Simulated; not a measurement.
**Charge state +1 of H_i (4-fold void) in MgS (F-43m)**

How does the lattice of MgS (F-43m) respond to H_i (4-fold void) at charge +1, and which states lie at the filling edge? The model is a cell of 72 host atoms with 1 H put in.

Program: an electronic-structure code. Level of theory: plane-wave PAW DFT, PBEsol; relaxation and single points of a defect supercell at fixed charge in a uniform background. Results are calculated unless marked as measured.

### 1. Starting point

The cell holds 73 atoms: 36 Mg, 36 S and 1 H. Its edges and angles: a = 11.989 Å, b = 11.989 Å, c = 15.985 Å, α = 60.0°, β = 60.0°, γ = 60.0°. It derives from MgS (space group F-43m). Nearest the centre at fractional (0.250, 0.250, 0.688): H73 at 0.00 Å, Mg37 at 2.45 Å, Mg39 at 2.45 Å, Mg15 at 2.45 Å, Mg31 at 2.45 Å, S30 at 2.83 Å, S14 at 2.83 Å, S8 at 2.83 Å. The cell carries charge +1.

As a file:

```xyz
73
Lattice="0.0000 8.4773 8.4773 8.4773 0.0000 8.4773 11.3031 11.3031 0.0000" Properties=species:S:1:pos:R:3 pbc="T T T"
Mg    0.0000    0.0000    0.0000
S     1.4129    1.4129    1.4129
Mg    2.8258    2.8258    0.0000
S     4.2386    4.2386    1.4129
Mg    5.6515    5.6515    0.0000
S     7.0644    7.0644    1.4129
Mg    8.4773    8.4773    0.0000
S     9.8902    9.8902    1.4129
Mg    2.8258    0.0000    2.8258
S     4.2386    1.4129    4.2386
Mg    5.6515    2.8258    2.8258
S     7.0644    4.2386    4.2386
Mg    8.4773    5.6515    2.8258
S     9.8902    7.0644    4.2386
Mg   11.3031    8.4773    2.8258
S    12.7159    9.8902    4.2386
Mg    5.6515    0.0000    5.6515
S     7.0644    1.4129    7.0644
Mg    8.4773    2.8258    5.6515
S     9.8902    4.2386    7.0644
Mg   11.3031    5.6515    5.6515
S    12.7159    7.0644    7.0644
Mg   14.1288    8.4773    5.6515
S    15.5417    9.8902    7.0644
Mg    0.0000    2.8258    2.8258
S     1.4129    4.2386    4.2386
Mg    2.8258    5.6515    2.8258
S     4.2386    7.0644    4.2386
Mg    5.6515    8.4773    2.8258
S     7.0644    9.8902    4.2386
Mg    8.4773   11.3031    2.8258
S     9.8902   12.7159    4.2386
Mg    2.8258    2.8258    5.6515
S     4.2386    4.2386    7.0644
Mg    5.6515    5.6515    5.6515
S     7.0644    7.0644    7.0644
Mg    8.4773    8.4773    5.6515
S     9.8902    9.8902    7.0644
Mg   11.3031   11.3031    5.6515
S    12.7159   12.7159    7.0644
Mg    5.6515    2.8258    8.4773
S     7.0644    4.2386    9.8902
Mg    8.4773    5.6515    8.4773
S     9.8902    7.0644    9.8902
Mg   11.3031    8.4773    8.4773
S    12.7159    9.8902    9.8902
Mg   14.1288   11.3031    8.4773
S    15.5417   12.7159    9.8902
Mg    0.0000    5.6515    5.6515
S     1.4129    7.0644    7.0644
Mg    2.8258    8.4773    5.6515
S     4.2386    9.8902    7.0644
Mg    5.6515   11.3031    5.6515
S     7.0644   12.7159    7.0644
Mg    8.4773   14.1288    5.6515
S     9.8902   15.5417    7.0644
Mg    2.8258    5.6515    8.4773
S     4.2386    7.0644    9.8902
Mg    5.6515    8.4773    8.4773
S     7.0644    9.8902    9.8902
Mg    8.4773   11.3031    8.4773
S     9.8902   12.7159    9.8902
Mg   11.3031   14.1288    8.4773
S    12.7159   15.5417    9.8902
Mg    5.6515    5.6515   11.3031
S     7.0644    7.0644   12.7159
Mg    8.4773    8.4773   11.3031
S     9.8902    9.8902   12.7159
Mg   11.3031   11.3031   11.3031
S    12.7159   12.7159   12.7159
Mg   14.1288   14.1288   11.3031
S    15.5417   15.5417   12.7159
H     9.8902    9.8902    4.2386
```

The host's dielectric constants go in as inputs: 4.14 for the electrons alone, 6.69 with the ions, computed on the host (DFPT, PBEsol).

The cell's shortest repeat is 12.0 Å.

### 2. Relaxing the atoms, PBEsol

Each atom starts 0.03 Å or so off its site in a random direction: a symmetric start keeps its symmetry, and would miss off-centre moves and Jahn–Teller distortions. Forces are taken at one point at (¼, ¼, ¼). The cell holds 1 electron fewer than the neutral one, with a uniform background that keeps it neutral on the whole.

qp1.relax/input.yaml

```yaml
crystal:
  lattice:
    - [0.0, 2.8257662, 2.8257662]
    - [2.8257662, 0.0, 2.8257662]
    - [2.8257662, 2.8257662, 0.0]
  atoms:
    - { symbol: Mg, position: [0.0, 0.0, 0.0] }
    - { symbol: S, position: [0.25, 0.25, 0.25] }
  supercell: [3, 3, 4]
  defects: [{ interstitial: { symbol: H, position: [0.25, 0.25, 0.6875] } }]
total_charge: 1
basis:
  ecutwfc: 420
  xc_grid: 2
hamiltonian:
  xc: pbesol
kpoints:
  mp_grid: { grid: [1, 1, 1], shift: [0.25, 0.25, 0.25] }
scf:
  occupations: { method: fixed }
  max_iter: 60
output:
  forces: true
  charged_corrections: { epsilon: 4.14, static_epsilon: 6.69 }
relax:
  f_tol: 0.03
  max_steps: 80
  random_displacement: { amplitude: 0.03, seed: 614 }
checkpoint:
  write: "../qp1.relax.run"
  compress: false
  write_wavefunctions: true
  write_every: 100000
```

On the command line:

```console
$ dft run input.yaml --threads 4 --pin off --max-ram 6594MiB --backend cpu --events-out ev --progress --plain --runs-dir out
```

Numbers of over 12 decimals in the logs are rounded to 6 here.

Output:

```text
[... repeated set-up lines and file paths are left out, and long positions are rounded to six places ...]
Engine: dft, aarch64-unknown-linux-gnu
Pseudopotentials: kind: paw
Pseudopotential: Mg, paw, valence charge 10, recommended cutoff 420 eV (normal), Mg.paw
Pseudopotential: S, paw, valence charge 6, recommended cutoff 420 eV (normal), S.paw
Pseudopotential: H, paw, valence charge 1, recommended cutoff 420 eV (normal), H.paw
Functional definition: PBEsol
  exchange = pbesol_x
  correlation = pbesol_c
Crystal: 73 atoms, lattice volume = 1624.580 Å³
Basis set: ecut = 420 eV, 31637 PW (Γ), exchange–correlation on 162×162×216 points (8 copies of the dense FFT grid, shifted against one another)
Bands: 361, of which v1, the nominal top of the filled ones, is band 288 counted from 1 (287 counted from 0)
Symmetry: 1 space group operations
k-points: 1
Non-local potential: Mg, projectors of the file, l = 0: 3, l = 1: 2, l = 2: 1
Non-local potential: S, projectors of the file, l = 0: 2, l = 1: 2, l = 2: 2
Non-local potential: H, projectors of the file, l = 0: 2, l = 1: 1
PAW form: soft (Blöchl's): semilocal exchange-correlation on the pseudo side does not see the compensation charge
PAW frozen core: Mg, regenerated for the run's functional, and the local potential with it (the file was generated under x = pbe(κ = 0.804, μ = 0.219515), c = pbe(β = 0.066725))
PAW frozen core: S, regenerated for the run's functional, and the local potential with it (the file was generated under x = pbe(κ = 0.804, μ = 0.219515), c = pbe(β = 0.066725))
PAW one-centre angular grid: Mg, 110 points (default); XC on 64 Gauss nodes
PAW one-centre angular grid: S, 110 points (default); XC on 64 Gauss nodes
PAW one-centre angular grid: H, 110 points (default); XC on 64 Gauss nodes
Initial density: superposition of atomic densities (neutral atoms scaled as one to the charged cell's electrons: chi_scale 0, normalization atom), corrected by the library's trained network
Initial wavefunctions: pseudopotential atomic-orbital guess
Functional: x = pbesol(κ = 0.804, μ = 0.123457), c = pbesol(β = 0.046)
SCF iter   1: F=—  HF=-100809.368262 eV  |F-HF|=—  |Δ(HF+E_count)|=         —  Δρ=1.19e-2  dr2=6.76e0  ethr=1.77e-3  ⟨swp⟩=5.0  Hψ=1012  notcnv=0  defer=69
preconditioner: auto → Resta (q_TF=auto, 2.295 Å⁻¹)  ε∞=3.6  [insulator: Δε(μ)=1.907 eV  Ē_g=9.703 eV  n_scr=338 (ndim 8)  ℏωp=15.6 eV  f_vac=0.019  ε∞_Penn≈3.6]
SCF iter   2: F=—  HF=-100807.749876 eV  |F-HF|=—  |Δ(HF+E_count)|=    1.62e0  Δρ=3.80e-3  dr2=6.45e-1  ethr=1.17e-3  ⟨swp⟩=3.0  Hψ=495  notcnv=0  defer=71
SCF iter   3: F=—  HF=-100807.577663 eV  |F-HF|=—  |Δ(HF+E_count)|=   1.72e-1  Δρ=1.77e-3  dr2=7.29e-2  ethr=1.12e-4  ⟨swp⟩=3.0  Hψ=529  notcnv=0  defer=71
SCF iter   4: F=—  HF=-100807.568491 eV  |F-HF|=—  |Δ(HF+E_count)|=   9.17e-3  Δρ=8.93e-4  dr2=3.93e-2  ethr=1.27e-5  ⟨swp⟩=3.0  Hψ=441  notcnv=0  defer=71
SCF iter   5: F=—  HF=-100807.561200 eV  |F-HF|=—  |Δ(HF+E_count)|=   7.29e-3  Δρ=1.83e-4  dr2=1.25e-3  ethr=6.83e-6  ⟨swp⟩=3.0  Hψ=405  notcnv=0  defer=71
SCF iter   6: F=—  HF=-100807.560959 eV  |F-HF|=—  |Δ(HF+E_count)|=   2.41e-4  Δρ=6.28e-5  dr2=1.24e-4  ethr=2.16e-7  ⟨swp⟩=2.0  Hψ=527  notcnv=0  defer=71
SCF iter   7: F=—  HF=-100807.560990 eV  |F-HF|=—  |Δ(HF+E_count)|=   3.06e-5  Δρ=3.31e-5  dr2=4.35e-5  ethr=2.16e-8  ⟨swp⟩=2.0  Hψ=437  notcnv=0  defer=71
SCF iter   8: F=-100807.560986 eV  HF=-100807.560986 eV  |F-HF|=7.63e-7  |Δ(HF+E_count)|=   3.55e-6  Δρ=9.09e-6  dr2=2.70e-6  ethr=3.91e-9  ⟨swp⟩=3.0  Hψ=893  notcnv=0
SCF 1 converged in 8 iterations: F = -100807.560986 eV  dr2 = 2.70e-6
  greatest PAW one-centre occupation: 1.000 electrons in one spin orbital (limit 2), on the Mg atom at site 60 (counted from 0), in its partial waves of l = 0
relax step   1: F+E_penalty+E_count = -100807.56098558 eV  Δ(F+E_penalty+E_count) = +0.000e0 eV  max|allowed force component| = 5.014e-1 eV/Å  Δτ_max = 0.0000 Å  (8 SCF iters, dr2 threshold 2.25e-5 eV, accepted)
[... the SCF cycles and remarks between the steps are left out from here to the last step ...]
relax step   2: F+E_penalty+E_count = -100807.89024658 eV  Δ(F+E_penalty+E_count) = -3.293e-1 eV  max|allowed force component| = 2.864e-1 eV/Å  Δτ_max = 0.0817 Å  (6 SCF iters, dr2 threshold 1.57e-5 eV, accepted)
relax step   3: F+E_penalty+E_count = -100808.03701596 eV  Δ(F+E_penalty+E_count) = -1.468e-1 eV  max|allowed force component| = 3.507e-1 eV/Å  Δτ_max = 0.1951 Å  (6 SCF iters, dr2 threshold 5.13e-6 eV, accepted)
relax step   4: F+E_penalty+E_count = -100808.20035118 eV  Δ(F+E_penalty+E_count) = -1.633e-1 eV  max|allowed force component| = 5.142e-1 eV/Å  Δτ_max = 0.1998 Å  (5 SCF iters, dr2 threshold 4.01e-5 eV, accepted)
relax step   5: F+E_penalty+E_count = -100808.39576300 eV  Δ(F+E_penalty+E_count) = -1.954e-1 eV  max|allowed force component| = 5.495e-1 eV/Å  Δτ_max = 0.1952 Å  (4 SCF iters, dr2 threshold 1.00e-4 eV, accepted)
relax step   6: F+E_penalty+E_count = -100808.66147855 eV  Δ(F+E_penalty+E_count) = -2.657e-1 eV  max|allowed force component| = 7.782e-1 eV/Å  Δτ_max = 0.1989 Å  (5 SCF iters, dr2 threshold 1.00e-4 eV, accepted)
relax step   7: F+E_penalty+E_count = -100809.04294182 eV  Δ(F+E_penalty+E_count) = -3.815e-1 eV  max|allowed force component| = 1.303e0 eV/Å  Δτ_max = 0.1950 Å  (5 SCF iters, dr2 threshold 1.00e-4 eV, accepted)
relax step   8: F+E_penalty+E_count = -100809.36323731 eV  Δ(F+E_penalty+E_count) = -3.203e-1 eV  max|allowed force component| = 1.388e0 eV/Å  Δτ_max = 0.2000 Å  (4 SCF iters, dr2 threshold 1.00e-4 eV, accepted)
relax step   9: F+E_penalty+E_count = -100809.79808829 eV  Δ(F+E_penalty+E_count) = -4.349e-1 eV  max|allowed force component| = 7.440e-1 eV/Å  Δτ_max = 0.1949 Å  (5 SCF iters, dr2 threshold 1.00e-4 eV, accepted)
relax step  10: F+E_penalty+E_count = -100810.07020899 eV  Δ(F+E_penalty+E_count) = -2.721e-1 eV  max|allowed force component| = 8.092e-1 eV/Å  Δτ_max = 0.1948 Å  (4 SCF iters, dr2 threshold 1.00e-4 eV, accepted)
relax step  11: F+E_penalty+E_count = -100810.19295336 eV  Δ(F+E_penalty+E_count) = -1.227e-1 eV  max|allowed force component| = 7.053e-1 eV/Å  Δτ_max = 0.1989 Å  (5 SCF iters, dr2 threshold 1.00e-4 eV, accepted)
relax step  12: F+E_penalty+E_count = -100810.26255620 eV  Δ(F+E_penalty+E_count) = -6.960e-2 eV  max|allowed force component| = 2.836e-1 eV/Å  Δτ_max = 0.2000 Å  (4 SCF iters, dr2 threshold 1.00e-4 eV, accepted)
relax step  13: F+E_penalty+E_count = -100810.29199844 eV  Δ(F+E_penalty+E_count) = -2.944e-2 eV  max|allowed force component| = 2.179e-1 eV/Å  Δτ_max = 0.2000 Å  (5 SCF iters, dr2 threshold 1.30e-5 eV, accepted)
relax step  14: F+E_penalty+E_count = -100810.30972323 eV  Δ(F+E_penalty+E_count) = -1.772e-2 eV  max|allowed force component| = 4.165e-2 eV/Å  Δτ_max = 0.2000 Å  (5 SCF iters, dr2 threshold 7.68e-6 eV, accepted)
relax step  15: F+E_penalty+E_count = -100810.30380235 eV  Δ(F+E_penalty+E_count) = +5.921e-3 eV  max|allowed force component| = 1.141e-1 eV/Å  Δτ_max = 0.0925 Å  (7 SCF iters, rejected (line search))
relax step  16: F+E_penalty+E_count = -100810.31229018 eV  Δ(F+E_penalty+E_count) = -2.567e-3 eV  max|allowed force component| = 3.309e-2 eV/Å  Δτ_max = 0.0463 Å  (6 SCF iters, accepted)
relax step  17: F+E_penalty+E_count = -100810.31399662 eV  Δ(F+E_penalty+E_count) = -1.706e-3 eV  max|allowed force component| = 7.252e-2 eV/Å  Δτ_max = 0.0974 Å  (6 SCF iters, accepted)
relax step  18: F+E_penalty+E_count = -100810.31447383 eV  Δ(F+E_penalty+E_count) = -4.772e-4 eV  max|allowed force component| = 7.188e-2 eV/Å  Δτ_max = 0.0350 Å  (4 SCF iters, dr2 threshold 3.32e-6 eV, accepted)
relax step  19: F+E_penalty+E_count = -100810.31495991 eV  Δ(F+E_penalty+E_count) = -4.861e-4 eV  max|allowed force component| = 2.405e-2 eV/Å  Δτ_max = 0.0131 Å  (3 SCF iters, dr2 threshold 5.08e-6 eV, accepted)
relax step  20: F+E_penalty+E_count = -100810.31496015 eV  Δ(F+E_penalty+E_count) = -2.314e-7 eV  max|allowed force component| = 2.409e-2 eV/Å  Δτ_max = 0.0000 Å  (3 SCF iters, accepted)
relax step  21: F+E_penalty+E_count = -100810.31548666 eV  Δ(F+E_penalty+E_count) = -5.265e-4 eV  max|allowed force component| = 1.190e-2 eV/Å  Δτ_max = 0.0314 Å  (5 SCF iters, accepted)
relax step  22: F+E_penalty+E_count = -100810.31592837 eV  Δ(F+E_penalty+E_count) = -4.417e-4 eV  max|allowed force component| = 2.585e-2 eV/Å  Δτ_max = 0.0533 Å  (6 SCF iters, accepted)
relax step  23: F+E_penalty+E_count = -100810.31607826 eV  Δ(F+E_penalty+E_count) = -1.499e-4 eV  max|allowed force component| = 6.550e-2 eV/Å  Δτ_max = 0.0868 Å  (6 SCF iters, accepted)
relax step  24: F+E_penalty+E_count = -100810.31632972 eV  Δ(F+E_penalty+E_count) = -2.515e-4 eV  max|allowed force component| = 3.667e-2 eV/Å  Δτ_max = 0.0336 Å  (4 SCF iters, dr2 threshold 4.29e-6 eV, accepted)
SCF iter   1: F=—  HF=-100810.316814 eV  |F-HF|=—  |Δ(HF+E_count)|=         —  Δρ=2.51e-4  dr2=5.61e-4  ethr=1.11e-6  ⟨swp⟩=5.0  Hψ=888  notcnv=0  defer=71
SCF iter   2: F=—  HF=-100810.316762 eV  |F-HF|=—  |Δ(HF+E_count)|=   5.20e-5  Δρ=1.32e-4  dr2=1.48e-4  ethr=9.74e-8  ⟨swp⟩=2.0  Hψ=529  notcnv=0  defer=71
SCF iter   3: F=—  HF=-100810.316743 eV  |F-HF|=—  |Δ(HF+E_count)|=   1.87e-5  Δρ=1.20e-5  dr2=2.66e-6  ethr=2.57e-8  ⟨swp⟩=2.0  Hψ=551  notcnv=0  defer=67
SCF iter   4: F=—  HF=-100810.316473 eV  |F-HF|=—  |Δ(HF+E_count)|=   2.70e-4  Δρ=3.79e-6  dr2=2.98e-7  ethr=4.61e-10  ⟨swp⟩=3.0  Hψ=583  notcnv=0  defer=67
SCF iter   5: F=-100810.316473 eV  HF=-100810.316473 eV  |F-HF|=1.02e-9  |Δ(HF+E_count)|=   7.86e-8  Δρ=8.12e-7  dr2=1.83e-8  ethr=1.74e-11  ⟨swp⟩=4.0  Hψ=1073  notcnv=0
SCF 25 converged in 5 iterations: F = -100810.316473 eV  dr2 = 1.83e-8
relax step  25: F+E_penalty+E_count = -100810.31647294 eV  Δ(F+E_penalty+E_count) = -1.432e-4 eV  max|allowed force component| = 2.357e-2 eV/Å  Δτ_max = 0.0190 Å  (5 SCF iters, accepted)
NSCF: frozen V_eff on 1 k-points
the band table was solved once a step of the walk had ended and its energy, with any forces and stress, was formed, with the checks that follow a solve (1505 applications of the Hamiltonian). They found nothing against the state; [...]
SCF converged after 5 iterations
Free energy (F): -100810.316473 eV
Harris-Foulkes:  -100810.316473 eV  (|F-HF|=1.02e-9)
Internal energy: -100810.316473 eV  (E = F + TS)
E sigma→0 (E₀):  -100810.316473 eV
Fermi energy:    3.133429 eV
--- Per-component energies (eV) ---
  E_band       = -13258.956487
  E_kinetic    = 6624.731011
  E_local      = -67776.263837  (includes V_loc(G=0)·N_el)
  E_nonlocal   = 4480.373689
  E_hartree    = 24536.269030
  E_xc         = -4522.096514
  E_vxc        = -4522.741679  (∫ρ·V_xc dr)
  E_paw        = -31154.137932  (= ΣΔE_a)
  E_vpaw       = -1137.591141  (= ΣTr[D̂ρ^β])
  E_aug_tail   = -0.001164  (compensation charges beyond the density's cutoff)
  E_ewald      = -33003.539972
  E_core_change = 4.349217  (= ΣΔE_core)
  E_smearing   = -0.000000  (= −TS)
  E_closure    = 0.000000  (closes the sum)
  E_deformation_potential = 10.551093  (in the stress; not in F)
  Σ components = -100810.316473   (vs F -100810.316473, Δ=0.00e0)
--- Forces (eV/Å), atoms counted from 1 ---
  atom   1  Mg    -0.00031429    -0.00053621     0.00027057
  atom   2  S      0.00038118     0.00065239    -0.00013501
  [... 11 atoms left out ...]
  atom  14  S      0.00034882     0.00065256     0.00121531
  atom  15  Mg    -0.00001721    -0.00001751     0.00004140
  atom  16  S      0.00162592    -0.00093873    -0.00020544
  [... 13 atoms left out ...]
  atom  30  S     -0.00014922    -0.00037996     0.00085340
  atom  31  Mg     0.00082867     0.00022426    -0.00086369
  atom  32  S     -0.00034993     0.00100086    -0.00101102
  [... 4 atoms left out ...]
  atom  37  Mg    -0.00085254    -0.00076168    -0.00142095
  atom  38  S      0.02357135    -0.01292089    -0.02013199
  atom  39  Mg    -0.00233339    -0.00008217     0.00298505
  [... 33 atoms left out ...]
  atom  73  H     -0.02178959     0.01324658     0.02086246
  max |Σ_I F_I| component: 2.13e-5 eV/Å
--- Charged-cell corrections in eV (Makov–Payne, q = +1.000 e, ε = 6.690) ---
  F (periodic)     = -100810.316473  (uncorrected; the corrections below are reported, never added to it)
  E_corr1          = +0.260208  (monopole, q²α_M/2εL)
  F Makov-Payne    = -100810.056265  (F + E_corr1; no measured alignment; for a localised charge, not one spread in a band: unchecked)
  no potential alignment in this run, which stands beside a crystal: run the host's input off dft write-host-input, and read the two finished runs by dft place-levels (neither reads a slab, a wire or a sheet, whose cell leaves a vacuum)
--- Band table (eV) ---
  k-point 0: bands = ["-70.9244", "-70.5490", "-70.4903", "-70.4872", [... 353 left out ...] "10.6138", "10.6421", "10.6987", "10.8166"]
--- Relaxed structure (25 steps of the walk, 24 accepted, 0 SCFs on fresh bases) ---
  F+E_penalty+E_count = -100810.31647294 eV   max|allowed force component| = 2.357e-2 eV/Å
  atoms:
    - { symbol: Mg, position: [-0.000399, -0.003714, 0.001467] }
    - { symbol: S, position: [0.083919, 0.080748, 0.062450] }
    [... 11 atoms left out ...]
    - { symbol: S, position: [0.082597, 0.414523, 0.564276] }
    - { symbol: Mg, position: [-0.000535, 0.327659, 0.752511] }
    - { symbol: S, position: [0.086544, 0.413396, 0.811138] }
    [... 13 atoms left out ...]
    - { symbol: S, position: [0.417123, 0.077698, 0.564125] }
    - { symbol: Mg, position: [0.332544, -0.004940, 0.751957] }
    - { symbol: S, position: [0.419147, 0.074945, 0.814747] }
    [... 4 atoms left out ...]
    - { symbol: Mg, position: [0.329751, 0.323097, 0.494577] }
    - { symbol: S, position: [0.389858, 0.421903, 0.570044] }
    - { symbol: Mg, position: [0.333777, 0.319010, 0.767047] }
    [... 33 atoms left out ...]
    - { symbol: H, position: [0.250132, 0.458161, 0.618685] }
```

Elapsed: 7.3 min, on 4 threads of Arm Neoverse V2, shared host; peak memory 3.2 GiB.

Relaxation path (22 of 25):

```tsv
step	energy less that of the first step (eV)	largest force component (eV/Å)
1	0.0000	0.5014
2	-0.3293	0.2864
3	-0.4760	0.3507
4	-0.6394	0.5142
6	-1.1005	0.7782
7	-1.4820	1.3027
8	-1.8023	1.3876
9	-2.2371	0.7440
10	-2.5092	0.8092
11	-2.6320	0.7053
12	-2.7016	0.2836
14	-2.7487	0.0416
15	-2.7428	0.1141
16	-2.7513	0.0331
17	-2.7530	0.0725
18	-2.7535	0.0719
19	-2.7540	0.0240
20	-2.7540	0.0241
22	-2.7549	0.0258
23	-2.7551	0.0655
24	-2.7553	0.0367
25	-2.7555	0.0236
```

Relaxation step 15 was tried and not accepted.

The atoms that moved most (Å, from the sites as typed, ahead of the random displacement, the mean shift of all atoms taken out):

```tsv
atom	dx	dy	dz	length
H73	0.991	-0.776	1.766	2.169
Mg61	-0.231	0.243	0.198	0.390
S38	0.134	-0.142	-0.182	0.267
Mg39	0.075	0.197	-0.117	0.241
Mg37	-0.144	-0.091	-0.117	0.207
Mg45	0.068	-0.092	0.102	0.154
S32	-0.042	0.047	-0.050	0.080
Mg55	-0.010	0.057	-0.040	0.070
```

The largest force component ends at 0.0236 eV/Å, within the tolerance of 0.03 eV/Å. The energy fell by 2.76 eV, counted from the randomly displaced start.

Neighbours of H73 at the end:

```tsv
atom	distance (Å)
S38	1.381
Mg39	2.482
S16	2.639
Mg37	2.691
Mg45	2.720
S14	2.884
S22	2.919
Mg15	3.314
Mg23	3.333
```

Among the atoms that came to bonding distance: S38–H73 1.38 Å (from 2.83).

(Continued in part 2 of 2.)

[Logs are printed without paths, hosts, clocks, repeated set-up lines and the standing remarks that a program may print on its own settings, such as how far it seeks lower states.]

[Hosts, paths, dates, database ids (printed as entryN), source tags and the programs' standing remarks are cut or masked in the printed files.]

[A defect's name tells the site on which it was built; relaxed atoms can leave that site.]

[For some hosts the program warned that the k-mesh of the response run may be too coarse for force constants and the static dielectric constant; such warnings are not shown here.]
